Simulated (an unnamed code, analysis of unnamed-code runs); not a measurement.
# Al_H (+2) in a 64-atom cell of AlH3 (R-3c), part 2 of 2

Aim: the structure, spin and electronic states of Al_H in AlH3 (R-3c) with charge +2. The model is a cell of 64 host atoms with 1 H taken out and 1 Al put in.

unnamed code; plane-wave PAW DFT, r2SCAN; relaxation and single points of a defect supercell at fixed charge in a uniform background.

So far: Starting point; Relaxation, r2SCAN.

### Step 3. Single point

Level of this step: plane-wave PAW DFT, r2SCAN; single point of a charged defect supercell on the structure relaxed with r2SCAN (unnamed code).

Defect states can disperse in a cell of this size, so the energy is taken again at a 2×2×2 shifted mesh, on the relaxed structure. This run also reports how far each state near the gap is spread.

The sampling is now a 2×2×2 shifted mesh.

The input, qp2.point/input.yaml:

```yaml
crystal:
  checkpoint: "../qp2.relax_smeared.run"
  host: checkpoint
total_charge: 2
basis:
  ecutwfc: 500
  xc_grid: 2
hamiltonian:
  xc: r2scan
kpoints:
  mp_grid: { grid: [2, 2, 2], shift: [0.5, 0.5, 0.5] }
scf:
  occupations: { method: fermi_dirac, width: 0.01 }
  max_iter: 100
output:
  forces: true
  eigenvalues: true
  charged_corrections:
    epsilon: [4.62, 4.62, 4.82]
    static_epsilon: [11.29, 11.29, 13.67]
    defect_position: [0.375, 0.55869, 0.69131]
  eigenstates: { localisation: true }
  populations: true
  band_densities: [{ bands: [v1, v1] }, { bands: [c1, c1] }]
  write_density: true
  write_potential: true
  volumetric_format: npy
checkpoint:
  read: "../qp2.relax_smeared.run"
  write: "../qp2.point.run"
  compress: false
  write_wavefunctions: false
  write_every: 100000
```

Command:

```bash
> dft run input.yaml --threads 4 --pin off --max-ram 7536MiB --backend cpu --events-out ev --progress --plain --runs-dir out
```

Numbers of over 12 decimals in the logs are rounded to 6 here.

What it wrote:

```text
[...]
crystal.checkpoint: the structure is that of <dir>, a `relax` run, at its step 14: its result, under r2scan at a charge of 2 e; 64 atoms read, 0 with a starting moment; crystal.structure_sha256 for this input is
[...]
Crystal: 64 atoms, lattice volume = 533.723 Å³
Basis set: ecut = 500 eV, 13541 PW (Γ), exchange–correlation on 144×144×144 points (8 copies of the dense FFT grid, shifted against one another)
Bands: 112, of which v1, the nominal top of the filled ones, is band 48 counted from 1 (47 counted from 0)
Symmetry: 1 space group operations
[...]
k-points: 4 of 8 (time reversal used)
[...]
SCF iter   6: F=-9946.305503 eV  HF=-9946.305503 eV  |F-HF|=6.33e-10  |Δ(HF+E_count)|=   4.07e-8  Δρ=8.88e-7  dr2=6.85e-9  dr2_τ=1.16e-10  ethr=9.77e-11  ⟨swp⟩=6.0  Hψ=1716  notcnv=0
SCF 1 converged in 6 iterations: F = -9946.305503 eV  dr2 = 6.85e-9
[...]
SCF converged after 6 iterations
Free energy (F): -9946.305503 eV
[...]
Internal energy: -9946.305503 eV  (E = F + TS)
E sigma→0 (E₀):  -9946.305503 eV
Fermi energy:    3.537573 eV
[...]
--- Forces (eV/Å), atoms counted from 1 ---
  atom   1  Al     0.03315047    -0.01884799     0.00171366
  atom   2  Al    -0.00908195    -0.00311380     0.00183494
  [... 10 atoms left out ...]
  atom  13  H     -0.08096511     0.01736548    -0.01295622
  atom  14  H      0.01872082    -0.09724406    -0.02033087
  [... 8 atoms left out ...]
  atom  23  H      0.01474890     0.09110805    -0.09946138
  [... 1 atom left out ...]
  atom  25  Al    -0.04732491     0.04163776     0.02978872
  [... 1 atom left out ...]
  atom  27  H     -0.08271381    -0.04899947    -0.03281870
  atom  28  Al    -0.03511037    -0.01727431    -0.16076127
  atom  29  H     -0.08873077     0.02430928     0.07644231
  [... 1 atom left out ...]
  atom  31  H      0.09082240     0.03796007     0.04561303
  [... 11 atoms left out ...]
  atom  43  H     -0.01637362    -0.07690935     0.01835697
  [... 14 atoms left out ...]
  atom  58  Al    -0.01161576     0.04644559    -0.01890595
  [... 6 atoms left out ...]
  max |Σ_I F_I| component: 4.27e-4 eV/Å
[...]
F Makov-Payne    = n/a  (the rows are of the electrons' constant alone; dft place-levels tells what screens the charge)
[...]
--- Band table (eV) ---
[...]
[... further k-points left out ...]
--- Löwdin populations: 64 sites ---
  site symbol       q [e]
     0     Al      2.1383
     1     Al      2.1497
  [... 10 atoms left out ...]
    12      H      1.1856
    13      H      1.1963
  [... 8 atoms left out ...]
    22      H      1.2257
  [... 1 atom left out ...]
    24     Al      2.3002
  [... 1 atom left out ...]
    26      H      1.2386
    27     Al      2.4789
    28      H      1.2339
  [... 1 atom left out ...]
    30      H      1.2307
  [... 11 atoms left out ...]
    42      H      1.2294
  [... 14 atoms left out ...]
    57     Al      2.2672
  [... 6 atoms left out ...]
  spilling = 0.009807 (of n_electrons = 96.000000)
--- Band densities, each state counted as filled ---
  window                                       electrons  max residual (eV)  cut levels
  bands: [v1, v1]                               2.000000             3.1e-9           0
  bands: [c1, c1]                               2.000000             3.5e-5           0
```

Run time: 22 s. Hardware: 4 threads of Arm Neoverse V2, shared host; peak memory 1.9 GiB.

Under r2SCAN at a 2×2×2 shifted mesh the largest force component on this structure is 0.16 eV/Å, so it isn't at rest in these settings.

From eigenstates.tsv, first k-point; energies on the run's zero. The participation number counts the atoms that a state is spread over, of 64; bands count from 0.

| spin | band | energy (eV) | occupation | participation | largest share on | share |
| --- | --- | --- | --- | --- | --- | --- |
| both | 42 | 0.615 | 2.00 | 37.8 | H43 | 0.06 |
| both | 43 | 0.673 | 2.00 | 32.5 | H59 | 0.08 |
| both | 44 | 0.780 | 2.00 | 27.6 | H36 | 0.11 |
| both | 45 | 1.052 | 2.00 | 28.3 | H39 | 0.08 |
| both | 46 | 1.099 | 2.00 | 26.0 | H46 | 0.07 |
| both | 47 | 2.319 | 2.00 | 12.5 | Al28 | 0.21 |
| both | 48 | 4.669 | 0.00 | 44.8 | Al58 | 0.04 |
| both | 49 | 5.210 | 0.00 | 42.0 | Al28 | 0.07 |
| both | 50 | 5.489 | 0.00 | 53.9 | Al25 | 0.04 |
| both | 51 | 5.605 | 0.00 | 57.3 | Al18 | 0.03 |
| both | 52 | 5.851 | 0.00 | 51.8 | H15 | 0.04 |

Under r2SCAN at the first k-point of a 2×2×2 shifted mesh, the highest filled state is spread over 12 of 64 atoms, and the lowest empty one, 2.35 eV above it, is spread over 45 of 64 atoms.

Löwdin populations of the atoms near the centre, and their excess over far atoms of the same element, which can also hold differences between inequivalent host sites (the log counts sites from 0):

```csv
atom,distance from the centre (Å),electrons,excess
Al28,1.54,2.479,0.335
Al25,1.65,2.300,0.156
Al58,1.74,2.267,0.123
H29,2.34,1.234,-0.003
H23,2.37,1.226,-0.011
H13,2.39,1.186,-0.052
H27,2.39,1.239,0.001
H43,2.43,1.229,-0.008
```

Smooth density of the highest filled band in the ab plane at fractional z = 0.689, through the centre, with atoms of Al and H within 0.45 Å of it.

Ten steps, logarithmic in the rise over the least value, from '0' (0.00 Å⁻³) to '9' (0.20 Å⁻³), each cell a mean:
```
10001100001100000000001222
11000000011100000000000011
11111100112110000000000000
01111111123210000000011100
00011100123321000000011210
00000121111321000000001111
00001455542111000000000110
00002467876310000000000000
00002468887641000000011100
00001468999763100000013210
00000357999875300000013321
00000146899986410000001221
00001014789987420000000010
00001111367887410111000000
00000233224665411222100000
00000134554233102332100100
00011014567631002443100111
00011102467753112343100111
10001100355654222333200111
00000010124443221222111111
10000011111222211110123221
10000001110001100000035431
10011000122000000000025542
10011100012100000000013442
```
Columns run along a (9.4 Å), rows up along b (9.4 Å). Atoms in or near the plane, at fractional coordinates: Al at (0.24, 0.24), H at (0.38, 0.04), H at (0.43, 0.31), Al at (0.26, 0.74), Al at (0.77, 0.26), H at (0.88, 0.07), Al at (0.75, 0.76), H at (0.88, 0.56), H at (0.94, 0.81).

Smooth density of the lowest empty band in the ab plane at fractional z = 0.689, through the centre, with atoms of Al and H within 0.45 Å of it.

Values in units of 1e-2 Å⁻³, 13 rows by 16 columns, each cell a mean:
```
0.1 0.1 0.2 0.2 0.1 0.2 0.6 0.5 0.1 0.2 0.4 0.4 0.1 0.1 0.4 0.4
0.2 0.1 0.5 0.7 0.5 0.1 0.2 0.4 0.2 0.2 0.7 0.9 0.6 0.2 0.1 0.3
0.1 0.1 0.5 0.8 0.8 0.6 0.3 0.2 0.1 0.1 0.4 0.6 0.6 0.6 0.3 0.1
0.1 0.0 0.1 0.7 1.0 1.1 0.8 0.2 0.1 0.0 0.1 0.3 0.5 0.7 0.5 0.2
0.0 0.0 0.0 0.2 0.6 1.1 0.9 0.4 0.1 0.0 0.0 0.0 0.2 0.4 0.4 0.1
0.0 0.0 0.0 0.1 0.1 0.2 0.3 0.2 0.1 0.1 0.0 0.0 0.0 0.1 0.2 0.1
0.0 0.1 0.2 0.2 0.2 0.5 0.8 0.4 0.1 0.2 0.2 0.1 0.1 0.1 0.2 0.2
0.1 0.2 1.0 1.5 0.8 0.4 1.4 1.5 0.4 0.3 0.9 0.9 0.4 0.1 0.2 0.2
0.1 0.1 0.8 2.0 2.8 1.7 0.5 1.2 0.8 0.2 1.0 1.6 1.0 0.6 0.2 0.2
0.1 0.1 0.2 0.6 1.3 2.7 1.5 0.3 0.4 0.1 0.3 1.1 0.8 0.8 0.6 0.2
0.1 0.1 0.0 0.1 0.5 1.3 1.5 0.5 0.1 0.1 0.0 0.3 0.7 0.8 0.6 0.2
0.0 0.0 0.1 0.0 0.1 0.3 0.5 0.3 0.1 0.0 0.0 0.0 0.1 0.4 0.4 0.1
0.0 0.0 0.1 0.1 0.1 0.5 0.7 0.2 0.1 0.1 0.1 0.0 0.1 0.3 0.5 0.2
```
Columns run along a (9.4 Å), rows up along b (9.4 Å). Atoms in or near the plane, at fractional coordinates: Al at (0.24, 0.24), H at (0.38, 0.04), H at (0.43, 0.31), Al at (0.26, 0.74), Al at (0.77, 0.26), H at (0.88, 0.07), Al at (0.75, 0.76), H at (0.88, 0.56), H at (0.94, 0.81).

Electrostatic potential energy in the ab plane at fractional z = 0.689, through the centre, with atoms of Al and H within 0.45 Å of it. With pseudopotentials it is smooth inside the atoms' cores, unlike the true potential.

Ten even steps from '_' (-15 eV) to '@' (8 eV), each cell a mean:
```
@@@@@@@@@@@@@@@@@@%%####%%@@@@@@@@%%@@@@@@@@@@%%%%%%
@@@@@@%%%%%%%%@@@@@@%%%%%%%%@@%%%%####%%%%@@@@%%%%%%
%%@@%%%%**++++##%%@@@@%%%%%%%%%%##++--==**%%@@@@%%%%
@@@@%%##==..__::++##%%%%@@@@@@%%##--____..++####%%@@
@@@@@@%%++______..++####@@@@@@@@##--__......++++++%%
@@@@@@%%**::..::__..++##%%@@@@@@%%**::..::__::++**%%
@@@@@@@@%%++..______==##%%@@@@@@@@%%++::____..++##%%
@@@@@@@@@@%%**--..::++##@@@@@@@@@@@@%%**--::--**%%@@
@@@@@@@@@@@@%%##****##%%@@@@@@@@@@@@@@%%##**++##%%@@
@@@@@@@@@@@@@@@@%%%%%%@@@@@@@@@@@@@@@@@@@@**..--%%@@
@@@@@@@@@@@@@@%%%%%%@@@@@@@@@@@@@@@@@@@@@@%%..__==@@
@@@@@@@@@@@@@@%%####%%%%@@@@@@@@@@@@@@@@@@@@##==++%%
@@@@@@@@@@@@%%%%##****##%%@@@@@@@@%%@@@@@@@@%%%%%%%%
%%@@%%%%%%%%%%%%##++==++##%%@@@@%%######%%@@@@%%%%%%
%%%%%%##**++**####**++++**##%%%%##**----++##%%%%%%%%
@@%%%%**::__..==****++**####%%%%##==______--**%%%%@@
@@@@%%**::__..__::++----##%%%%%%%%++....::__--**##%%
@@@@@@##--__::::__--++==##%%@@@@%%##--__::..__==##%%
@@@@@@%%**::....__..**##%%@@@@@@@@%%**--______--##%%
@@@@@@@@%%**::____..++%%@@@@@@@@@@@@%%##==::::==##%%
@@@@@@@@@@%%##++====**%%@@@@@@@@@@@@@@@@%%**++**%%@@
@@@@@@@@@@@@@@%%**::++%%@@@@@@@@@@@@@@@@@@++__--%%@@
@@@@@@@@@@@@@@@@##____**@@@@@@@@@@@@@@@@@@##..__++@@
@@@@@@@@@@@@@@@@%%++__--%%@@@@@@@@@@@@@@@@@@##==**%%
```
Columns run along a (9.4 Å; values clipped at the 3rd and 97th percentile), rows up along b (9.4 Å). Atoms in or near the plane, at fractional coordinates: Al at (0.24, 0.24), H at (0.38, 0.04), H at (0.43, 0.31), Al at (0.26, 0.74), Al at (0.77, 0.26), H at (0.88, 0.07), Al at (0.75, 0.76), H at (0.88, 0.56), H at (0.94, 0.81).

From the caveats of place-levels on the r2SCAN run of this state at a 2×2×2 shifted mesh, each cut to its opening words:

- charge +2: it parts from the run at its places by a charge that spreads by about 2.3 Å along one vector (1.3 Å or more is wide), by its potential at epsilon [4.62, 4.62, [...]
- charge +2: its alignment with the host at atomic sites is doubtful: the cell is too small to show whether the defect's potential has decayed: take a larger one
- charge +2: its alignment with the host at atomic sites is doubtful: the bonds of the host's hydrogens, which are not read, differ in the charged cell from the host's by [...]
- charge +2: the host's ions (past the first shell or, of a walk that freed a part, those that it held) aren't shown at rest: they stand up to 0.271 Å off their sites, 0.42 [...]
- charge +2: its sublattices stand up to 0.0309 Å off the host's, which by the two runs' forces adds about +0.06 eV to its energy against the host's, and moves the band [...]

### Step 4. Summary of results

* charge: +2
* total moment: none, the run has no spin polarisation
* energy gained in the first finished relaxation of this state as set up: 16.91 eV, from the randomly displaced start
* largest displacement from the ideal sites: 1.53 Å
* neighbours of Al28: H 1.75, H 1.76, H 1.81, H 1.84, H 1.94, Al 2.58 Å
* move of Al28 off its site: 1.53 Å
* highest filled state at the first k-point: spread over 12 of 64 atoms
* lowest empty state at the first k-point: 2.35 eV above it, spread over 45 of 64 atoms

**Reading.** At charge +2 the cell relaxes by 16.91 eV from its start (a figure that depends in part on that start) in its first finished relaxation; after the last one (r2SCAN) atoms stand up to 1.53 Å from the ideal sites; at the first k-point the highest filled state is spread over 12 of 64 atoms and the lowest empty one lies 2.35 eV above it. place-levels (r2SCAN) holds charge +2 at 0 μB, and puts (+2/+1) at 3.08 eV (with band filling) above the valence top, with a gap of 3.04 eV. The energy fell by 16.911 eV from the randomly displaced start; against the sites as typed, Al28 ends farthest off, by 1.53 Å, once the mean shift is taken out. Al28 ends 1.54 Å from where it was put, so the defect's name tells the start alone. Against a neutral run at the same places, place-levels reads the difference in charge as wide (2.29 Å where it is widest against the cell, wide from 1.26 Å); the carrier so read can be that of either run. What this leaves open: the images are only 8.9 Å apart; r2SCAN makes the gap too small and tends to spread out bound carriers; force components of up to 0.16 eV/Å remain in a run at the final settings.

[Logs are printed without paths, hosts, clocks, repeated set-up lines and the standing remarks that a program may print on its own settings, such as how far it seeks lower states.]

[Hosts, paths, dates, database ids (printed as entryN), source tags and the programs' standing remarks are cut or masked in the printed files.]

[A defect's name tells the site on which it was built; relaxed atoms can leave that site.]

[For some hosts the program warned that the k-mesh of the response run may be too coarse for force constants and the static dielectric constant; such warnings are not shown here.]
